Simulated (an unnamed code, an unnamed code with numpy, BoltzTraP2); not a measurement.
# Band extrema and thermoelectric coefficients of BaS, part 2 of 2

How do electrons and holes move in BaS? Find the band edges, their curvature and the transport coefficients against doping.

unnamed code; DFT PBE, scalar-relativistic, plane waves, PAW.

So far, gap on the ground-state mesh (eV): step 2 (a first look on a coarse mesh) 2.21; step 3 (relaxation) 2.23; step 5 (band mesh and path) 2.23. The relaxed cell has a = 6.429 Å (conventional setting).

## 6. Effective masses

The curvature is taken from levels at small steps around each extremum, in 13 directions and at two step lengths.

The input, input.yaml:

```yaml
crystal:
  lattice:
    - [0.0, 3.2143927454, 3.2143927454]
    - [3.2143927454, 0.0, 3.2143927454]
    - [3.2143927454, 3.2143927454, 0.0]
  atoms:
    - { symbol: Ba, position: [0.0, 0.0, 0.0] }
    - { symbol: S, position: [0.5, 0.5, 0.5] }
kpoints:
  mp_grid: { grid: [8, 8, 8] }
hamiltonian:
  xc: pbe
scf:
  occupations: { method: gaussian, width: 0.01 }
  n_extra_bands: 8
output:
  eigenvalues: true
  eigenstates:
    kpoints:
      - [0.0, -0.5, -0.5]
      - [0.0, -0.495907308, -0.495907308]
      - [0.004092692, -0.5, -0.495907308]
      - [0.004092692, -0.495907308, -0.5]
      - [0.00289397, -0.49710603, -0.49421206]
      - [-0.00289397, -0.49710603, -0.5]
      - [0.00289397, -0.49421206, -0.49710603]
      - [-0.00289397, -0.5, -0.49710603]
      [... 151 more points cut here ...]
checkpoint:
  read: start.run
  write: ck
  compress: false
  write_wavefunctions: false
  write_every: 100000
```

Launch:

```bash
dft run input.yaml --threads 2 --pin off --max-ram 5120MiB --backend cpu --events-out ev --progress --plain --runs-dir out
```

Numbers of over 12 decimals in the logs are rounded to 6 here.

Output:

```text
[...]
Crystal: 2 atoms, lattice volume = 66.424 Å³
Basis set: ecut = 420 eV, 1291 PW (Γ)
Bands: 16, of which v1, the nominal top of the filled ones, is band 8 counted from 1 (7 counted from 0)
Symmetry: 48 space group operations
[...]
k-points: 29 of 512
[...]
SCF iter   3: F=-6855.864176 eV  HF=-6855.864176 eV  |F-HF|=5.03e-10  |Δ(HF+E_count)|=   1.23e-9  Δρ=6.85e-7  dr2=5.84e-10  ethr=2.35e-11  ⟨swp⟩=1.0  Hψ=1140  notcnv=0
SCF 1 converged in 3 iterations: F = -6855.864176 eV  dr2 = 5.84e-10
[...]
SCF converged after 3 iterations
Free energy (F): -6855.864176 eV
[...]
Internal energy: -6855.864176 eV  (E = F + TS)
E sigma→0 (E₀):  -6855.864176 eV
Fermi energy:    6.727230 eV
[...]
--- Band table (eV; the first three rows and the last of 29) ---
  k-point 0: bands = [... 4 lower, -4.6532, 5.6104, 5.6104, 5.6104, 9.2022, 9.5695, 9.5695, 9.5695, ... 4 higher]
  k-point 1: bands = [... 4 lower, -4.3623, 5.2299, 5.4255, 5.4255, 9.5268, 9.7851, 9.7851, 9.8009, ... 4 higher]
  k-point 2: bands = [... 4 lower, -3.9257, 4.5360, 5.0520, 5.0520, 9.7183, 10.3920, 10.3920, 10.9621, ... 4 higher]
  k-point 28: bands = [... 4 lower, -4.0603, 4.5801, 5.1745, 5.1745, 9.8892, 9.8892, 11.8777, 12.4448, ... 4 higher]
```

The job ended after 3.6 s (2 threads of Intel Xeon Platinum 8259CL at 2.50GHz (Skylake/Cascade Lake), shared host; peak memory 0.4 GiB; 6.8 s of CPU time).

Numbers from this step:

- gap: 2.234 eV
- least direct gap at the extrema: 2.350 eV

Principal masses from central differences at 0.008 and 0.03 1/Å; none where several bands meet, where no mass tensor could be fitted or where the gap at the point is too small for a parabola. Band extrema:

| band | point | k1 | k2 | k3 | valleys in the zone | degeneracy | E - E_VBM (eV) | direct gap there (eV) | m1 (m_e) | m2 (m_e) | m3 (m_e) | DOS mass of one valley (m_e) | conductivity mass (m_e) | non-parabolicity (1/eV) |
| --- | --- | --- | --- | --- | --- | --- | --- | --- | --- | --- | --- | --- | --- | --- |
| conduction | X | 0 | -0.5 | -0.5 | 3 | 1 | 2.234 | 2.35 | 0.339 | 0.339 | 1.3 | 0.531 | 0.45 | - |
| valence | Γ | 0 | 0 | 0 | 1 | 3 | 0 | 3.592 | - | - | - | - | - | - |
| valence | X | 0 | -0.5 | -0.5 | 3 | 2 | -0.1161 | 2.35 | - | - | - | - | - | - |

Cartesian directions of the cell. Directional masses, by row:

| band | point | branch from the edge | offset from the edge (eV) | m along 100 (m_e) | m along 010 (m_e) | m along 001 (m_e) | m along 110 (m_e) | m along 101 (m_e) | m along 011 (m_e) | m along 111 (m_e) |
| --- | --- | --- | --- | --- | --- | --- | --- | --- | --- | --- |
| conduction | X | 1 | 0 | 1.3 | 0.339 | 0.339 | 0.538 | 0.538 | 0.339 | 0.45 |
| valence | Γ | 1 | 0 | 2.73 | 2.73 | 2.73 | 2.72 | 2.72 | 2.72 | 0.824 |
| valence | Γ | 2 | 0 | 2.73 | 2.73 | 2.73 | 0.612 | 0.612 | 0.612 | 0.824 |
| valence | Γ | 3 | 0 | 0.23 | 0.23 | 0.23 | 0.325 | 0.325 | 0.325 | 0.377 |
| valence | X | 1 | 0 | 8.19 | 1.12 | 1.12 | 1.96 | 1.96 | 0.782 | 1.12 |
| valence | X | 2 | 0 | 8.19 | 0.343 | 0.343 | 0.66 | 0.66 | 0.394 | 0.577 |

Band alignment, in eV, zero at the valence-band maximum:

|  | energy (eV) |
| --- | --- |
| conduction X | 2.23 |
| valence Γ | 0.00 |
| valence Γ | 0.00 |
| valence Γ | 0.00 |
| valence X | -0.12 |
| valence X | -0.12 |

The refined gap is 2.234 eV, within a few meV of the value on the ground-state mesh. The valence top is threefold here, which spin–orbit coupling would split.

## 7. Boltzmann transport at constant relaxation time

The bands are interpolated by star functions and summed on a fine mesh. With rigid bands and one relaxation time τ, the Seebeck coefficient is free of τ and the conductivities scale with it.

This step: DFT PBE, scalar-relativistic, plane waves, PAW (unnamed code with numpy post-processing).

Numbers from this step:

```yaml
hole_density_of_states_mass_at_300_k: 2.81 m_e, all valleys
electron_density_of_states_mass_at_300_k: 1.11 m_e, all valleys; rough where light
gap_used: 2.234 eV
```

Rigid bands, constant relaxation time; rows that the mesh does not resolve are left out; x, y and z agree. Transport, by row, the first 40 of 48 rows:

| T (K) | doping (cm^-3, + holes) | mu - E_VBM (eV) | S x (uV/K) | sigma/tau x (1/(Ω m s)) | kappa_e/tau x (W/(m K s)) | S² sigma/tau x (W/(m K² s)) | R_H, B along z (cm³/C) | Lorenz number (1e-8 V²/K²) | conductivity mass (m_e) | minority/majority carriers | mean S with tau ~ 1/DOS (uV/K) |
| --- | --- | --- | --- | --- | --- | --- | --- | --- | --- | --- | --- |
| 300 | -1.00e21 | 2.547 | -34.4 | 5.66e19 | 4.05e14 | 6.68e10 | -0.00561 | 2.39 | 0.498 | 2.00e-44 | -20.9 |
| 300 | -3.00e20 | 2.374 | -72.4 | 1.78e19 | 1.20e14 | 9.31e10 | -0.0186 | 2.25 | 0.476 | 5.20e-41 | -47.8 |
| 300 | -1.00e20 | 2.294 | -133.6 | 6.04e18 | 3.70e13 | 1.08e11 | -0.056 | 2.04 | 0.466 | 3.40e-39 | -99.8 |
| 300 | -3.00e19 | 2.243 | -222.6 | 1.82e18 | 1.04e13 | 9.02e10 | -0.186 | 1.91 | 0.465 | 8.20e-38 | -182.5 |
| 300 | -1.00e19 | 2.209 | -312.5 | 6.07e17 | 3.39e12 | 5.93e10 | -0.559 | 1.86 | 0.464 | 9.30e-37 | -269.4 |
| 300 | -3.00e18 | 2.175 | -414.5 | 1.82e17 | 1.01e12 | 3.13e10 | -1.86 | 1.85 | 0.464 | 1.10e-35 | -370.1 |
| 300 | -1.00e18 | 2.147 | -508.7 | 6.07e16 | 3.36e11 | 1.57e10 | -5.59 | 1.84 | 0.464 | 1.00e-34 | -463.8 |
| 300 | -1.00e17 | 2.087 | -706.9 | 6.07e15 | 3.35e10 | 3.03e9 | -55.9 | 1.84 | 0.464 | 1.00e-32 | -661.8 |
| 300 | 1.00e17 | 0.183 | 856.4 | 3.16e15 | 2.16e10 | 2.32e9 | 45.6 | 2.27 | 0.892 | 1.00e-32 | 777 |
| 300 | 1.00e18 | 0.1234 | 658.1 | 3.16e16 | 2.16e11 | 1.37e10 | 4.56 | 2.28 | 0.892 | 1.00e-34 | 578.7 |
| 300 | 3.00e18 | 0.0949 | 563.6 | 9.47e16 | 6.47e11 | 3.01e10 | 1.52 | 2.28 | 0.892 | 1.20e-35 | 484.3 |
| 300 | 1.00e19 | 0.0633 | 460.5 | 3.16e17 | 2.16e12 | 6.69e10 | 0.454 | 2.28 | 0.893 | 1.00e-36 | 381.6 |
| 300 | 3.00e19 | 0.0338 | 367.6 | 9.46e17 | 6.51e12 | 1.28e11 | 0.15 | 2.29 | 0.894 | 1.10e-37 | 289.5 |
| 300 | 1.00e20 | -0.0013 | 269.8 | 3.14e18 | 2.20e13 | 2.28e11 | 0.0437 | 2.34 | 0.898 | 8.40e-39 | 193.1 |
| 300 | 3.00e20 | -0.0398 | 190.9 | 9.27e18 | 6.79e13 | 3.38e11 | 0.0138 | 2.44 | 0.912 | 6.30e-40 | 111.9 |
| 300 | 1.00e21 | -0.0962 | 132.2 | 2.92e19 | 2.16e14 | 5.10e11 | 0.00385 | 2.47 | 0.966 | 2.10e-41 | 40.5 |
| 600 | -1.00e21 | 2.54 | -67 | 5.62e19 | 7.62e14 | 2.52e11 | -0.00561 | 2.26 | 0.501 | 2.30e-22 | -42.6 |
| 600 | -3.00e20 | 2.359 | -130.5 | 1.75e19 | 2.17e14 | 2.99e11 | -0.0187 | 2.06 | 0.482 | 2.60e-20 | -95.2 |
| 600 | -1.00e20 | 2.263 | -209.5 | 5.94e18 | 6.86e13 | 2.60e11 | -0.056 | 1.93 | 0.475 | 5.00e-19 | -167.9 |
| 600 | -3.00e19 | 2.186 | -307.2 | 1.79e18 | 2.00e13 | 1.69e11 | -0.187 | 1.86 | 0.472 | 7.30e-18 | -262.7 |
| 600 | -1.00e19 | 2.125 | -400.1 | 5.97e17 | 6.61e12 | 9.56e10 | -0.56 | 1.84 | 0.472 | 7.20e-17 | -354.6 |
| 600 | -3.00e18 | 2.062 | -503.2 | 1.79e17 | 1.98e12 | 4.54e10 | -1.87 | 1.84 | 0.471 | 8.20e-16 | -457.4 |
| 600 | -1.00e18 | 2.004 | -597.7 | 5.98e16 | 6.58e11 | 2.14e10 | -5.6 | 1.84 | 0.471 | 7.40e-15 | -551.8 |
| 600 | -1.00e17 | 1.885 | -796.1 | 5.98e15 | 6.58e10 | 3.79e9 | -56 | 1.83 | 0.471 | 7.50e-13 | -750.1 |
| 600 | 1.00e17 | 0.4412 | 988.2 | 2.79e15 | 3.37e10 | 2.73e9 | 40.7 | 2.01 | 1.01 | 7.50e-13 | 887.1 |
| 600 | 1.00e18 | 0.3221 | 789.8 | 2.79e16 | 3.37e11 | 1.74e10 | 4.07 | 2.01 | 1.01 | 7.50e-15 | 688.8 |
| 600 | 3.00e18 | 0.2653 | 695.2 | 8.38e16 | 1.01e12 | 4.05e10 | 1.36 | 2.01 | 1.01 | 8.30e-16 | 594.2 |
| 600 | 1.00e19 | 0.2029 | 591.6 | 2.79e17 | 3.36e12 | 9.77e10 | 0.407 | 2.01 | 1.01 | 7.40e-17 | 490.7 |
| 600 | 3.00e19 | 0.1456 | 497.5 | 8.37e17 | 1.01e13 | 2.07e11 | 0.135 | 2.01 | 1.01 | 8.20e-18 | 396.7 |
| 600 | 1.00e20 | 0.0817 | 395.6 | 2.78e18 | 3.33e13 | 4.35e11 | 0.0404 | 2 | 1.01 | 7.10e-19 | 295.3 |
| 600 | 3.00e20 | 0.0206 | 305.8 | 8.24e18 | 9.75e13 | 7.71e11 | 0.0133 | 1.97 | 1.03 | 7.30e-20 | 207.2 |
| 600 | 1.00e21 | -0.0547 | 215.3 | 2.65e19 | 3.01e14 | 1.23e12 | 0.0039 | 1.89 | 1.06 | 5.10e-21 | 124.3 |
| 900 | -1.00e21 | 2.528 | -96.4 | 5.57e19 | 1.08e15 | 5.18e11 | -0.00562 | 2.15 | 0.506 | 8.50e-15 | -64.4 |
| 900 | -3.00e20 | 2.332 | -173.5 | 1.73e19 | 3.07e14 | 5.20e11 | -0.0187 | 1.97 | 0.489 | 3.60e-13 | -132.8 |
| 900 | -1.00e20 | 2.215 | -258.8 | 5.83e18 | 9.90e13 | 3.91e11 | -0.0561 | 1.89 | 0.483 | 4.90e-12 | -214.1 |
| 900 | -3.00e19 | 2.11 | -359.1 | 1.76e18 | 2.93e13 | 2.27e11 | -0.187 | 1.85 | 0.481 | 6.30e-11 | -312.6 |
| 900 | -1.00e19 | 2.021 | -452.7 | 5.86e17 | 9.71e12 | 1.20e11 | -0.561 | 1.84 | 0.48 | 5.90e-10 | -405.8 |
| 900 | -3.00e18 | 1.927 | -556.1 | 1.76e17 | 2.91e12 | 5.44e10 | -1.87 | 1.84 | 0.48 | 6.60e-9 | -509 |
| 900 | -1.00e18 | 1.841 | -650.7 | 5.87e16 | 9.69e11 | 2.48e10 | -5.61 | 1.84 | 0.48 | 6.00e-8 | -603.5 |
| 900 | -1.00e17 | 1.662 | -849.1 | 5.87e15 | 9.70e10 | 4.23e9 | -56.1 | 1.84 | 0.48 | 6.00e-6 | -801.8 |

Mean of the diagonal. The Seebeck coefficient by p-type doping:

| p-type doping (cm^-3) | 300 K (μV/K) | 600 K (μV/K) | 900 K (μV/K) |
| --- | --- | --- | --- |
| 1.0e17 | 856 | 988 | 1048 |
| 1.0e18 | 658 | 790 | 850 |
| 3.0e18 | 564 | 695 | 755 |
| 1.0e19 | 460 | 592 | 651 |
| 3.0e19 | 368 | 498 | 557 |
| 1.0e20 | 270 | 396 | 454 |
| 3.0e20 | 191 | 306 | 360 |
| 1.0e21 | 132 | 215 | 261 |

The density of states has structure finer than the step of the table below, so its rows give means over 0.2 eV, whole bins alone (the curve runs from -1.5 to 3.72 eV). Peaks (eV: height): -1.22: 3.19, -0.48: 9.91.

The density of states by energy, zero at the valence-band maximum; means over each step:

energy (eV), density of states (states/eV/cell) and a bar:
```
     -1.4       2.50 #############
     -1.2       2.79 ##############
     -1.0       2.81 ##############
     -0.8       5.65 #############################
     -0.6       5.87 ##############################
     -0.4       5.75 #############################
     -0.2       3.15 ################
      0.0       0.25 #
      0.2       0.00 
      0.4       0.00 
      0.6       0.00 
      0.8       0.00 
      1.0       0.00 
      1.2       0.00 
      1.4       0.00 
      1.6       0.00 
      1.8       0.00 
      2.0       0.00 
      2.2       0.03 
      2.4       0.22 #
      2.6       0.36 ##
      2.8       0.48 ##
      3.0       0.59 ###
      3.2       0.70 ####
      3.4       0.83 ####
      3.6       0.99 #####
```

Settings: bands on 18×18×18 points, 1247 star functions (5 a point), sums on 108×108×108; no shift of the gap.

The thermal density-of-states mass of electrons, 1.1 mₑ, agrees with 1.1 mₑ from the curvature and the valley count.

## 8. BoltzTraP2

A public code on the same bands checks the own sums.

This step: DFT PBE, scalar-relativistic, plane waves, PAW; rigid bands, constant relaxation time (BoltzTraP2 26.3.1).

Launch:

```bash
btp2 -vv -n 2 interpolate -m 5 -e -0.11 -E 0.11 boltztrap.boltztrap
btp2 -vv -n 2 integrate interpolation.bt2 300:1000:300
```

Output:

```text
[... loader messages cut ...]
INFO    │ successfully loaded a VASP calculation
INFO    │ Fermi energy: 0.247221
INFO    │ Number of independent second-order linear response tensors: 1
INFO    │ Nvalence (before BANDANA) = 16.0
INFO    │ BANDANA output
INFO    │ 5 0.139407 0.206179 True
INFO    │ 6 0.170188 0.206179 True
INFO    │ 7 0.170188 0.206179 True
INFO    │ 8 0.288263 0.408361 True
INFO    │ 9 0.348346 0.438913 True
INFO    │ 10 0.351674 0.452892 True
INFO    │ 11 0.351674 0.481642 True
INFO    │ Nvalence (after BANDANA chops off low and high lying bands) = 6.0
INFO    │ there are 195 irreducible k points in the input
INFO    │ 975 irreducible k points have been requested
INFO    │ 48 unique rotations
INFO    │ 46800 total k points in the sphere
INFO    │ 1174 irreducible k points have been generated
INFO    │ the interpolation took 0.497 s
INFO    │ about to save the results to <dir>
INFO    │ saving the results took 0.11 s
INFO    │ successfully loaded a BT2 calculation
INFO    │ Fermi energy: 0.247221
INFO    │ sucessfully loaded interpolation.bt2
INFO    │ rebuilding the bands took 0.938 s
INFO    │ computing the DOS took 0.713 s
INFO    │ smoothing the DOS took 0.000866 s
INFO    │ Temperatures: [300. 600. 900.]
INFO    │ Fermi level from DFT: 0.247221
INFO    │ Refined Fermi level: 0.247251
INFO    │ Intrinsic chemical potential for each T: [0.24725117 0.24725117 0.24725117]
INFO    │ Chemical potentials: [0.16581121 0.16628608 0.16676095 0.16723582 0.16771069 0.16818556
INFO    │  ...
INFO    │ computing the FD moments took 0.305 s
INFO    │ trace output file: interpolation.trace
INFO    │ conductivity/seebeck output file: interpolation.condtens
INFO    │ Hall coefficient output file: interpolation.halltens
INFO    │ JSON output file: interpolation.btj
```

It took 7.3 s on 2 threads; peak memory 0.46 GiB; 8.5 s of CPU time.

Resolved: 1.6 or more steps of the interpolation mesh to the thermal or Fermi wavevector, and some 400 points in the thermal shell; interpolated between the rows of .condtens and .halltens to the stated doping; x, y and z agree. Transport, by row:

| T (K) | doping (cm^-3, + holes) | mu - E_VBM (eV) | S x (uV/K) | sigma/tau x (1/(Ω m s)) | kappa_e/tau x (W/(m K s)) | R_H xyz, B along z (cm³/C) | resolved by the mesh |
| --- | --- | --- | --- | --- | --- | --- | --- |
| 300 | -1.00e21 | 2.546 | -35.7 | 5.64e19 | 4.04e14 | -0.00562 | yes |
| 300 | -3.00e20 | 2.374 | -75 | 1.80e19 | 1.19e14 | -0.0184 | no |
| 300 | -1.00e20 | 2.294 | -132.6 | 6.03e18 | 3.75e13 | -0.0561 | no |
| 300 | -3.00e19 | 2.243 | -221.9 | 1.82e18 | 1.05e13 | -0.186 | yes |
| 300 | -1.00e19 | 2.209 | -311.1 | 6.09e17 | 3.43e12 | -0.557 | yes |
| 300 | -1.00e18 | 2.146 | -506.8 | 6.11e16 | 3.40e11 | -5.55 | yes |
| 300 | 1.00e18 | 0.1231 | 658.3 | 3.18e16 | 2.14e11 | 4.43 | yes |
| 300 | 1.00e19 | 0.063 | 460.8 | 3.18e17 | 2.15e12 | 0.441 | yes |
| 300 | 3.00e19 | 0.0334 | 367.9 | 9.53e17 | 6.49e12 | 0.145 | yes |
| 300 | 1.00e20 | -0.0017 | 269.7 | 3.17e18 | 2.20e13 | 0.0425 | yes |
| 300 | 3.00e20 | -0.04 | 190.2 | 9.33e18 | 6.81e13 | 0.0137 | yes |
| 300 | 1.00e21 | -0.0962 | 132.3 | 2.91e19 | 2.16e14 | 0.0039 | yes |
| 600 | -1.00e21 | 2.54 | -67.1 | 5.61e19 | 7.62e14 | -0.00562 | yes |
| 600 | -3.00e20 | 2.359 | -130.8 | 1.76e19 | 2.16e14 | -0.0186 | yes |
| 600 | -1.00e20 | 2.263 | -209.9 | 5.94e18 | 6.88e13 | -0.0559 | yes |
| 600 | -3.00e19 | 2.186 | -307.3 | 1.79e18 | 2.01e13 | -0.186 | yes |
| 600 | -1.00e19 | 2.125 | -400.1 | 5.98e17 | 6.65e12 | -0.559 | yes |
| 600 | -1.00e18 | 2.004 | -597.7 | 5.99e16 | 6.61e11 | -5.59 | yes |
| 600 | 1.00e18 | 0.322 | 789.6 | 2.80e16 | 3.36e11 | 4.05 | yes |
| 600 | 1.00e19 | 0.2027 | 591.5 | 2.80e17 | 3.37e12 | 0.405 | yes |
| 600 | 3.00e19 | 0.1455 | 497.4 | 8.38e17 | 1.01e13 | 0.135 | yes |
| 600 | 1.00e20 | 0.0816 | 395.5 | 2.78e18 | 3.33e13 | 0.0403 | yes |
| 600 | 3.00e20 | 0.0205 | 305.8 | 8.25e18 | 9.76e13 | 0.0133 | yes |
| 600 | 1.00e21 | -0.0548 | 215.4 | 2.66e19 | 3.01e14 | 0.00391 | yes |
| 900 | -1.00e21 | 2.528 | -96.2 | 5.56e19 | 1.08e15 | -0.00562 | yes |
| 900 | -3.00e20 | 2.332 | -173.3 | 1.73e19 | 3.06e14 | -0.0187 | yes |
| 900 | -1.00e20 | 2.215 | -258.8 | 5.84e18 | 9.88e13 | -0.056 | yes |
| 900 | -3.00e19 | 2.11 | -359.1 | 1.76e18 | 2.92e13 | -0.187 | yes |
| 900 | -1.00e19 | 2.021 | -452.7 | 5.88e17 | 9.70e12 | -0.56 | yes |
| 900 | -1.00e18 | 1.841 | -650.7 | 5.88e16 | 9.65e11 | -5.6 | yes |
| 900 | 1.00e18 | 0.5514 | 849.4 | 2.46e16 | 3.43e11 | 3.99 | yes |
| 900 | 1.00e19 | 0.3727 | 651.1 | 2.46e17 | 3.44e12 | 0.399 | yes |
| 900 | 3.00e19 | 0.2872 | 556.6 | 7.38e17 | 1.03e13 | 0.133 | yes |
| 900 | 1.00e20 | 0.1928 | 453.4 | 2.45e18 | 3.42e13 | 0.0398 | yes |
| 900 | 3.00e20 | 0.1049 | 360.3 | 7.30e18 | 1.01e14 | 0.0132 | yes |
| 900 | 1.00e21 | 0.0025 | 261.2 | 2.38e19 | 3.24e14 | 0.00393 | yes |

Where its mesh resolves the carriers it lies within 2 µV/K of the own sums, in the mean over directions.

## 9. Results

| Quantity | Value |
| --- | --- |
| gap | 2.234 eV, indirect |
| valence-band maximum | Γ |
| conduction-band minimum | X |
| electron masses (mₑ) | 0.339, 0.339, 1.3 |
| electron valleys | 3 |
| hole masses along [100], from the top branch down (mₑ) | 2.73, 2.73, 0.23 |
| hole masses along [111], from the top branch down (mₑ) | 0.824, 0.824, 0.377 |
| Seebeck coefficient at 300 K, n-type 1e19 cm⁻³ (x, y, z) | -312, -312, -312 µV/K |
| Seebeck coefficient at 300 K, p-type 1e19 cm⁻³ (x, y, z) | 460, 460, 460 µV/K |

What this shows: BaS has an indirect gap of 2.23 eV at this level, from Γ to X, with conductivity masses of 0.45 mₑ (from the curvature) for electrons and 0.89 mₑ (thermal average) for holes. The conduction valley is strongly anisotropic: its heaviest mass is 3.8 times its lightest. The valence top is 3-fold degenerate, so holes have several branches whose masses depend on direction. Spin–orbit coupling, left out here, would split a branch off, which lowers the hole density of states and the p-type Seebeck coefficient. At 1e20 cm⁻³ and 300 K the power factor over τ is larger for holes, by a factor of 2.1; equal relaxation times are assumed, which favours heavy bands. BoltzTraP2 and the finer own interpolation differ by 0 µV/K in the median over 34 shared points, 2 at most. Between 1e17 and 1e18 cm⁻³ the Seebeck coefficient of holes falls by 198 µV/K, the (k/e) ln 10 = 198 µV/K a decade of a non-degenerate gas. At 300 K and 1e18 cm⁻³ the holes give a Lorenz number of 2.28e-8 V²/K², against 1.86e-8 for one parabolic band: non-parabolic or further bands raise it, and so does an edge that the interpolation resolves poorly, so the value is rough. Semilocal functionals usually give gaps that are too small, and light masses that are too light along with them. Spin–orbit coupling is left out, which can shift and split bands of the heavier elements.

[Launcher and loader lines and one remark on files are left out of these logs.]

[Logs are printed without paths, hosts, clocks, repeated set-up lines and the standing remarks that a program may print on its own settings, such as how far it seeks lower states.]

[Hosts, paths, dates, database ids (printed as entryN), source tags and the programs' standing remarks are cut or masked in the printed files.]
